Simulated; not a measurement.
# TePb (Fm-3m): phonons against volume, part 2 of 4

Wanted: mode Grüneisen parameters of TePb and a free-energy fit over volumes.

DFT LDA, scalar-relativistic, plane waves, PAW.

So far. Step 2 (Probe on a coarse mesh): The start is under -1.7 GPa at this level and looks like an insulator or semiconductor on this mesh.

In doubt: the program warns that the response may not be converged on this k-mesh (step 6), which bears on the force constants and all frequencies.

## Step 5: Tight relaxation

The thresholds are tightened for a last relaxation ahead of the phonons, and where mesh or smearing change with them the cell follows.

input.yaml

```yaml
crystal:
  lattice:
    - [0.0, 3.189363222, 3.189363222]
    - [3.189363222, 0.0, 3.189363222]
    - [3.189363222, 3.189363222, 0.0]
  atoms:
    - { symbol: Te, position: [0.5, 0.5, 0.5] }
    - { symbol: Pb, position: [0.0, 0.0, 0.0] }
kpoints:
  mp_grid: { grid: [12, 12, 12] }
hamiltonian:
  xc: lda
scf:
  occupations: { method: fixed }
output:
  forces: true
  stress: true
  eigenvalues: true
relax:
  adjacent_minimum: "off"
  f_tol: 0.001
  max_steps: 60
  cell: { stress_tol: 0.01 }
```

Run with:

```console
$ dft run input.yaml --threads 4 --pin off --max-ram 8192MiB --backend cpu --events-out ev --progress --plain --runs-dir out
```

Numbers of over 12 decimals in the logs are rounded to 6 here.

Output:

```text
[...]
Crystal: 2 atoms, lattice volume = 64.885 Å³
Basis set: ecut = 420 eV, 1243 PW (Γ)
Bands: 19, of which v1, the nominal top of the filled ones, is band 15 counted from 1 (14 counted from 0)
Symmetry: 48 space group operations
[...]
k-points: 72 of 1728
[...]
k-point 71: bands = [... 11 lower, 0.7669, 4.9224, 4.9224, 8.5807, 10.5352, 14.1715, 14.1715, 15.8714]
--- Relaxed structure (3 steps of the walk, 3 accepted, 1 SCFs on fresh bases) ---
[...]
cell:  # Å, volume = 64.9170 Å³
    - [0, 3.189893, 3.189893]
    - [3.189893, 0, 3.189893]
    - [3.189893, 3.189893, 0]
  atoms:
    - { symbol: Te, position: [0.5, 0.5, 0.5] }
    - { symbol: Pb, position: [0, 0, 0] }
[key lines of the parts left out:]
SCF converged after 5 iterations
Free energy (F): -18430.269304 eV
Fermi energy:    8.975291 eV
P = ⅓ Tr σ = 0.0000 GPa (0.000 kbar)
```

It took 4.7 s on 4 threads of Arm Neoverse V2, shared host; peak memory 0.41 GiB; 16 s of CPU time.

Little changed from the start: no atom moved by 0.005 Å and no cell edge by 0.1 %.

This step gave:

```yaml
pressure: 4.35e-5 GPa
gap_on_the_k_mesh: 0.5695 eV
volume_per_atom: 32.46 Å³
```

The residual pressure is 4.4e-5 GPa, small enough for phonons.

## Step 6: Phonons, V/V0 1

Phonons at this volume give one point of F(V, T); meshes stay fixed along the series.

input.yaml

```yaml
crystal:
  lattice:
    - [0.0, 3.1898925027, 3.1898925027]
    - [3.1898925027, 0.0, 3.1898925027]
    - [3.1898925027, 3.1898925027, 0.0]
  atoms:
    - { symbol: Te, position: [0.5, 0.5, 0.5] }
    - { symbol: Pb, position: [0.0, 0.0, 0.0] }
kpoints:
  mp_grid: { grid: [12, 12, 12] }
hamiltonian:
  xc: lda
scf:
  occupations: { method: fixed }
output:
  eigenvalues: true
phonons:
  method: dfpt
  dielectric: true
  rigid_motions: translations
  qmesh: [4, 4, 4]
  temperatures: { t_max: 1000, t_step: 50 }
  qpath:
    path:
      - [[0.0, 0.0, 0.0], [0.5, 0.0, 0.5], [0.625, 0.25, 0.625]]
      - [[0.375, 0.375, 0.75], [0.0, 0.0, 0.0], [0.5, 0.5, 0.5], [0.5, 0.25, 0.75], [0.5, 0.0, 0.5]]
    npoints: 10
```

Output:

```text
[...]
Crystal: 2 atoms, lattice volume = 64.917 Å³
Basis set: ecut = 420 eV, 1243 PW (Γ), exchange–correlation on 64×64×64 points (8 copies of the dense FFT grid, shifted against one another)
Bands: 19, of which v1, the nominal top of the filled ones, is band 15 counted from 1 (14 counted from 0)
Symmetry: 48 space group operations
k-points: 163 of 1728 (irreducible under 8 space group operations, time reversal used)
[...]
SCF iter   1: F=—  HF=-18430.273815 eV  |F-HF|=—  |Δ(HF+E_count)|=         —  Δρ=4.37e-3  dr2=6.63e-3  ethr=1.77e-3  ⟨swp⟩=5.0  Hψ=13195  notcnv=0  defer=283
[...]
SCF iter   8: F=-18430.269304 eV  HF=-18430.269304 eV  |F-HF|=1.46e-11  |Δ(HF+E_count)|=  7.64e-11  Δρ=1.38e-7  dr2=1.13e-11  ethr=1.00e-12  ⟨swp⟩=9.0  Hψ=20484  notcnv=0
SCF 1 converged in 8 iterations: F = -18430.269304 eV  dr2 = 1.13e-11
[...]
NSCF: frozen V_eff on 9 k-points
DFPT response loops at Γ: preconditioner auto → none (the input reference at scf.mixing.eps_inf says where Resta's filter doesn't serve); β = 0.50; Broyden in place of MSR1
── the response to a field inside a basis, on 12×12×12 k-points: an SCF that follows is theirs, and a resumed run solves both again ──
Bands: 16, of which v1, the nominal top of the filled ones, is band 15 counted from 1 (14 counted from 0)
k-points: 182 of 1728 (irreducible under 12 space group operations)
[...]
Eigensolver: Dense (182 Hₖ)
SCF iter   1: F=—  HF=-18430.266782 eV  |F-HF|=—  |Δ(HF+E_count)|=         —  Δρ=8.82e-5  dr2=9.87e-7  ethr=1.00e-1
[...]
SCF iter   3: F=-18430.266782 eV  HF=-18430.266782 eV  |F-HF|=2.03e-8  |Δ(HF+E_count)|=   1.34e-8  Δρ=6.77e-6  dr2=2.70e-8  ethr=8.33e-10
SCF 1 converged in 3 iterations: F = -18430.266782 eV  dr2 = 2.70e-8
[...]
WARN: field response: ε∞ stands inside a basis, on 12×12×12 points; the force constants stand on the 12×12×12 k-mesh, whose period is 9.98 times the interband length at k = (0.0000, 0.0000, -0.5000), direct gap 0.570 eV, under 14: take them and everything formed from them as unconverged, and compare with a denser kpoints.mp_grid
[...]
DFPT response loops at q = (0, 0, 0.25) (fractional): preconditioner auto → Resta (q_TF=auto, 2.399 Å⁻¹)  ε∞=10.3 (no band partly filled); β = 1.00, the filter's whole step (`scf.mixing.beta` (0.50) is not read by the response loops at its default; to damp them type it under 1.00, their step now; it binds the ground state too); Broyden in place of MSR1
[...]
SCF converged after 8 iterations
Free energy (F): -18430.269304 eV
[...]
Internal energy: -18430.269304 eV  (E = F + TS)
E sigma→0 (E₀):  -18430.269304 eV
Fermi energy:    8.975290 eV
[...]
--- Band table (eV; the first three rows and the last of 163) ---
  k-point 0: bands = [... 11 lower, 3.3401, 7.4993, 7.4993, 7.4993, 13.0178, 13.0178, 13.0178, 14.7441]
  k-point 1: bands = [... 11 lower, 3.1149, 7.5183, 7.5183, 7.6327, 12.6034, 12.7135, 12.7135, 14.5920]
  k-point 2: bands = [... 11 lower, 2.5425, 7.5770, 7.5770, 7.9357, 11.8011, 12.0550, 12.0550, 14.5384]
  k-point 162: bands = [... 11 lower, 0.7669, 4.9224, 4.9224, 8.5807, 10.5352, 14.1715, 14.1715, 15.8714]
--- Phonons (Γ-DFPT): 2 representative perturbations + reference, on 163 of 1728 k-points (Σ response iterations 6) ---
  k mesh reduced under 8 symmetry operations, with k and −k counted as one. Each operation leaves every solved perturbation unchanged. A smaller set is not considered because the run solves the response to a homogeneous field
  ASR residual: 3.085e-4 → 0.000e0 eV/Å²; symmetrization residual: 2.351e-5 eV/Å²
  ASR residual per site (eV/Å²): 3.09e-4 5.50e-5
  Γ frequencies (cm⁻¹): 0.00 0.00 0.00 46.65 46.65 46.65
  ε∞ (high-frequency dielectric tensor):
       32.901279    -0.000000     0.000000
       -0.000000    32.901279    -0.000000
        0.000000    -0.000000    32.901279
  ε⁰ (static dielectric tensor: ions relaxed, cell fixed):
      195.306844    -0.000000     0.000000
       -0.000000   195.306844     0.000000
        0.000000     0.000000   195.306844
  ε⁰ − ε∞ (ionic part):
      162.405565     0.000000     0.000000
        0.000000   162.405565     0.000000
        0.000000     0.000000   162.405565
  softest optical mode at Γ: 46.65 cm⁻¹; the repairs (sum rule, projections) moved no ω² at Γ by more than (0.98 cm⁻¹)²
  Born effective charges Z* (e; rows j = field, columns β = displacement):
    site 0:
        -6.06791   -0.00000   -0.00000
         0.00000   -6.06791    0.00000
        -0.00000    0.00000   -6.06791
    site 1:
         6.06791    0.00000    0.00000
        -0.00000    6.06791   -0.00000
         0.00000   -0.00000    6.06791
  Z* charge neutrality: 2.764e-3 e pre-enforcement
  solved inside a basis spanned on kpoints, on 12×12×12 k-points, its susceptibility summed on 16×16×16: ε∞ is read to err by 1.5e-1, Z* by 3.6e-2 e (field_mesh: kpoints solves on kpoints); Z* is corrected for what the basis lacks
  optical modes at Γ without the LO–TO term, one row a degenerate level:
      ω (cm⁻¹)  modes    IR ((D/Å)²/amu)
         46.65      3            32.2706
  optical modes at Γ + LO–TO along q̂ = [1.0000, 0.0000, 0.0000]:
      ω (cm⁻¹)  modes    IR ((D/Å)²/amu)
         46.65      2            21.5137
        113.66      1            10.7569
  optical modes at Γ + LO–TO along q̂ = [0.0000, 1.0000, 0.0000]:
      ω (cm⁻¹)  modes    IR ((D/Å)²/amu)
         46.65      2            21.5137
        113.66      1            10.7569
  optical modes at Γ + LO–TO along q̂ = [0.0000, 0.0000, 1.0000]:
      ω (cm⁻¹)  modes    IR ((D/Å)²/amu)
         46.65      2            21.5137
        113.66      1            10.7569
--- Phonons (arbitrary-q DFPT): 8 irreducible q on the 4×4×4 mesh ---
  q = [0.0000, 0.0000, 0.0000] (star 1, of the zone-centre solve; hermiticity 7.44e-5, symmetrization 3.75e-12): -0.00 0.00 0.00 46.65 46.65 46.65
  q = [0.0000, 0.0000, 0.2500] (star 8, 2 solved perturbations on 936 of 1728 k-point pairs; hermiticity 9.38e-6, symmetrization 8.44e-12): 40.33 40.33 57.77 92.93 92.93 119.93
[...]
q = [0.0000, 0.2500, 0.2500] (star 6, 4 solved perturbations in 1608 linear systems a pass and spin channel, the states on 510 of 1728 k-point pairs; hermiticity 1.09e-5, symmetrization 5.62e-13): 23.05 23.05 71.11 71.11 73.35 102.08
[...]
sum rule: each row above includes the acoustic sum rule's correction from the zone centre's row sums; it moved no ω² by more than (0.81 cm⁻¹)²
  mesh force constants: q→R imaginary residual 2.63e-18; ASR residual 3.085e-4 → 0.000e0 eV/Å²; symmetrization residual 2.665e-15 eV/Å²
  interpolated dispersion: 63 rows × 6 modes
  density of states and harmonic sums: on the 20×20×20 q-mesh, interpolated from the force constants of a 4×4×4 supercell (with the dipole–dipole term)
  largest difference from the sums on the solved wave vectors: F 1.10e-2 eV, S 1.50e-5 and C_V 4.00e-6 eV/K
  zero-point energy: 0.026663 eV/cell   skipped modes (ω ≤ 0): 3   left out of the sums: 6.25e-5 of the cell's modes: C_V's classical limit lies that fraction below 3 k_B per atom; for a crystal, a wire or a layer, F and S can be off by more, and a phonons.interpolated_qmesh denser along its periods is the remedy for the sampling
```

The job ended after 7.2 min (4 threads; peak memory 4.7 GiB).

Numbers from this step:

```yaml
gamma_frequencies: 0, 0, 0, 46.65, 46.65, 46.65 cm⁻¹ (negative: imaginary)
lowest_frequency_on_the_path: 0 cm⁻¹
zero_point_energy: 0.02666 eV/cell
point_group: m-3m
highest_frequency: 120.1 cm⁻¹
debye_temperature_from_the_second_moment: 142 K
```

LO-TO term included. Phonon branches along the path, in cm⁻¹:

```
    point  branch 1  branch 2  branch 3  branch 4  branch 5  branch 6
        Γ         0         0         0        47        47       114
  halfway        23        23        71        71        73       102
        X        25        25        34        77        77        85
  halfway        30        36        37        82        84        88
        U        40        40        55        83        90       104
jump to K        40        40        55        83        90       104
  halfway        28        51        70        80        97       114
        Γ         0         0         0        47        47       114
  halfway        40        40        58        93        93       120
        L        59        59        93       100       100       109
  halfway        46        50        74        94        98       106
        W        34        34        68        83        83       100
  halfway        30        38        46        82        84        94
        X        25        25        34        77        77        85
```

The phonon branches as a text plot (rows in cm⁻¹):

```
    118 | ***                    ****    *******
    113 |*   **                 *    ****       *
    108 |                  *****                 ******
    103 |      *         **                   ******** *****
     98 |       **          *****            *     ****     **
     93 |         **    *  *     *          *    **   ***
     88 |           *  * **                     *  *    *     *
     83 |            ******* **** **       *   *    *    ********
     78 |           ***     **** *                   *         **
     73 |      *****              **      *   *       **
     68 |   *** *          *    *   *        *          ****
     63 |                           *    *
     58 |  *     *           *** *          *  ******       *
     53 | * *            ** *   *    *  *     *     **       *
     48 |*                 *      **  **   * *       ***
     43 |         **    * *      *          *          **
     38 |  *        *  *** **     **      *             *   ****
     33 |            ** *    ***    *      *             *****  *
     28 |       ********        **       **                   ***
     23 |    ***                  ***
     18 | ***                       **   *
     13 |                            *  *
      8 | *
      3 |*                            **
         Γ           X  U|K            Γ         L        W     X
```

The phonon density of states has structure finer than the step of the table below, so its rows give means over 5 cm⁻¹, whole bins alone (the curve runs from 0.5 to 120 cm⁻¹). Peaks (cm⁻¹: height): 37.5: 0.102, 83.5: 0.111, 98.5: 0.128, 107.5: 0.0758, 117.5: 0.0467.

Tetrahedra on 20 20 20, mean over bins of 1 cm⁻¹. Table of phonon density of states by wavenumber; means over each step:

wavenumber (cm⁻¹), phonon density of states (1/cm⁻¹/cell) and a bar:
```
        5      0.000 
       10      0.001 
       15      0.002 
       20      0.006 ##
       25      0.020 #####
       30      0.052 ##############
       35      0.084 #######################
       40      0.090 ########################
       45      0.063 #################
       50      0.059 ################
       55      0.060 ################
       60      0.031 ########
       65      0.033 #########
       70      0.053 ##############
       75      0.056 ###############
       80      0.078 #####################
       85      0.095 ##########################
       90      0.075 ####################
       95      0.093 #########################
      100      0.111 ##############################
      105      0.063 #################
      110      0.041 ###########
      115      0.026 #######
```

Harmonic. Thermo, by row:

```
T (K)  F_vib (meV/atom)  S (J/mol-atom/K)  C_V (J/mol-atom/K)
    0             13.33                 0                   0
   50             10.75             13.28               17.49
  100             -0.07             27.46               22.62
  150             -16.9             36.91               23.86
  200             -37.9             43.85               24.33
  250            -62.09             49.31               24.55
  300            -88.84             53.79               24.66
  350            -117.7              57.6               24.74
  400            -148.4             60.91               24.79
  450            -180.8             63.83               24.82
  500            -214.6             66.44               24.84
  550            -249.6             68.81               24.86
  600            -285.8             70.98               24.87
  650            -323.1             72.97               24.88
  700            -361.4             74.81               24.89
  750            -400.7             76.53                24.9
  800            -440.7             78.14                24.9
  850            -481.6             79.65               24.91
  900            -523.3             81.07               24.91
  950            -565.6             82.42               24.91
 1000            -608.7             83.69               24.92
```

Phonopy on the run's constants, 15x15x15 mesh, Gaussian sigma 2.0 cm⁻¹. Table of modes by wavenumber; read off at these points; values in 1/cm⁻¹/cell:

| wavenumber (cm⁻¹) | Pb | Te |
| --- | --- | --- |
| -5.0 | 5.6e-6 | 0 |
| 0.0 | 1.1e-4 | 6.9e-5 |
| 5.0 | 4.4e-6 | 4.4e-6 |
| 10.0 | 3.8e-4 | 1.7e-4 |
| 15.0 | 0.00130 | 5.7e-4 |
| 20.0 | 0.00523 | 0.00182 |
| 25.0 | 0.0164 | 0.00498 |
| 30.0 | 0.0410 | 0.0113 |
| 35.0 | 0.0663 | 0.0162 |
| 37.9 | 0.077 | 0.0166 |
| 40.0 | 0.0718 | 0.0142 |
| 45.0 | 0.0539 | 0.00919 |
| 50.0 | 0.0509 | 0.00715 |
| 55.0 | 0.0528 | 0.00660 |
| 60.0 | 0.0267 | 0.00588 |
| 65.0 | 0.0248 | 0.0106 |
| 70.0 | 0.0343 | 0.0161 |
| 71.4 | 0.0351 | 0.0186 |
| 75.0 | 0.0299 | 0.0257 |
| 80.0 | 0.0282 | 0.0536 |
| 85.0 | 0.0228 | 0.0656 |
| 90.0 | 0.0177 | 0.0585 |
| 95.0 | 0.0159 | 0.0748 |
| 98.5 | 0.0168 | 0.0992 |
| 100.0 | 0.0145 | 0.0946 |
| 105.0 | 0.00714 | 0.0582 |
| 110.0 | 0.00583 | 0.0351 |
| 115.0 | 0.00660 | 0.0185 |
| 120.0 | 0.00363 | 0.00807 |
| 125.0 | 3.0e-5 | 6.0e-5 |
| 130.0 | 0 | 0 |

Born charge (rows field, columns displacement) (e), principal values of the symmetric part by kind of site:

| atom | atoms with these values | low | middle | high | mean |
| --- | --- | --- | --- | --- | --- |
| Te1 | 1 | -6.07 | -6.07 | -6.07 | -6.07 |
| Pb2 | 1 | 6.07 | 6.07 | 6.07 | 6.07 |

In full for Te1:

```
-6.07  0.00  0.00
 0.00 -6.07  0.00
 0.00  0.00 -6.07
```

ε∞:

```
32.90  0.00  0.00
 0.00 32.90  0.00
 0.00  0.00 32.90
```

No LO-TO term. The modes at Γ (shares of kinetic energy by element, %):

```csv
mode,frequency (cm⁻¹),symmetry,Te %,Pb %
1,0.0,T1u,38,62
2,0.0,T1u,38,62
3,0.0,T1u,38,62
4,46.6,T1u,62,38
5,46.6,T1u,62,38
6,46.6,T1u,62,38
```

Displacements in mode 6 (46.6 cm⁻¹), the largest set to 1:
```
Te1  0.25  1.00  0.60
Pb2 -0.15 -0.62 -0.37
```

No mode is imaginary beyond numerical noise at the solved wavevectors.

## Step 7: A cell at another volume, V/V0 1.015

Symmetry fixes every atom, so a single point at the scaled cell gives the energy and pressure of this member.

The cell differs from the one that the last finished run ended in (a 4.511 → 4.534 Å, b 4.511 → 4.534 Å, c 4.511 → 4.534 Å).

input.yaml, the sections that differ from step 6:

```yaml
crystal:
  lattice:
    - [0.0, 3.2057628759, 3.2057628759]
    - [3.2057628759, 0.0, 3.2057628759]
    - [3.2057628759, 3.2057628759, 0.0]
  atoms:
    - { symbol: Te, position: [0.5, 0.5, 0.5] }
    - { symbol: Pb, position: [0.0, 0.0, 0.0] }
output:
  forces: true
  stress: true
  eigenvalues: true
# kpoints, hamiltonian, scf: as in step 6
# phonons: removed
```

Output:

```text
[...]
Crystal: 2 atoms, lattice volume = 65.891 Å³
Basis set: ecut = 420 eV, 1243 PW (Γ)
Bands: 19, of which v1, the nominal top of the filled ones, is band 15 counted from 1 (14 counted from 0)
Symmetry: 48 space group operations
[...]
k-points: 72 of 1728
[...]
SCF iter   1: F=—  HF=-18430.271839 eV  |F-HF|=—  |Δ(HF+E_count)|=         —  Δρ=4.32e-3  dr2=6.81e-3  ethr=1.77e-3  ⟨swp⟩=5.0  Hψ=5750  notcnv=0  defer=119
[...]
SCF iter   6: F=-18430.267143 eV  HF=-18430.267143 eV  |F-HF|=1.55e-9  |Δ(HF+E_count)|=   2.39e-7  Δρ=5.57e-6  dr2=1.38e-8  ethr=3.33e-10  ⟨swp⟩=7.8  Hψ=8164  notcnv=0
SCF 1 converged in 6 iterations: F = -18430.267143 eV  dr2 = 1.38e-8
[...]
SCF converged after 6 iterations
Free energy (F): -18430.267143 eV
[...]
Internal energy: -18430.267143 eV  (E = F + TS)
E sigma→0 (E₀):  -18430.267143 eV
Fermi energy:    8.725829 eV
[...]
--- Stress (GPa, compression-positive) ---
       -0.701403      -0.000000       0.000000
       -0.000000      -0.701403      -0.000000
        0.000000      -0.000000      -0.701403
  P = ⅓ Tr σ = -0.7014 GPa (-7.014 kbar)
--- Band table (eV; the first three rows and the last of 72) ---
  k-point 0: bands = [... 11 lower, 3.0566, 7.3128, 7.3128, 7.3128, 12.7568, 12.7568, 12.7568, 14.5321]
  k-point 1: bands = [... 11 lower, 2.8433, 7.3315, 7.3315, 7.4367, 12.3491, 12.4600, 12.4600, 14.3842]
  k-point 2: bands = [... 11 lower, 2.2968, 7.3890, 7.3890, 7.7216, 11.5567, 11.8146, 11.8146, 14.3298]
  k-point 71: bands = [... 11 lower, 0.5799, 4.7854, 4.7854, 8.3580, 10.3056, 13.9282, 13.9282, 15.5855]
```

It took 1.2 s on 4 threads; peak memory 0.4 GiB.

This step gave:

```
pressure          : -0.7014 GPa
gap on the k-mesh : 0.6022 eV
volume per atom   : 32.95 Å³
```

At this level the gap is 0.60 eV on the k-mesh of the self-consistent run, which can miss the band edges.

(Continued in part 3 of 4.)

[Logs are printed without paths, hosts, clocks, repeated set-up lines and the standing remarks that a program may print on its own settings, such as how far it seeks lower states.]

[Hosts, paths, dates, database ids (printed as entryN), source tags and the programs' standing remarks are cut or masked in the printed files.]

[A step with changed settings may run another functional than the one named; its input shows which.]

[Pressures of single members of a volume series are the stress at the run's cutoff; with an incomplete basis they can lie off −dE/dV of the same runs, and they are not shown converged.]
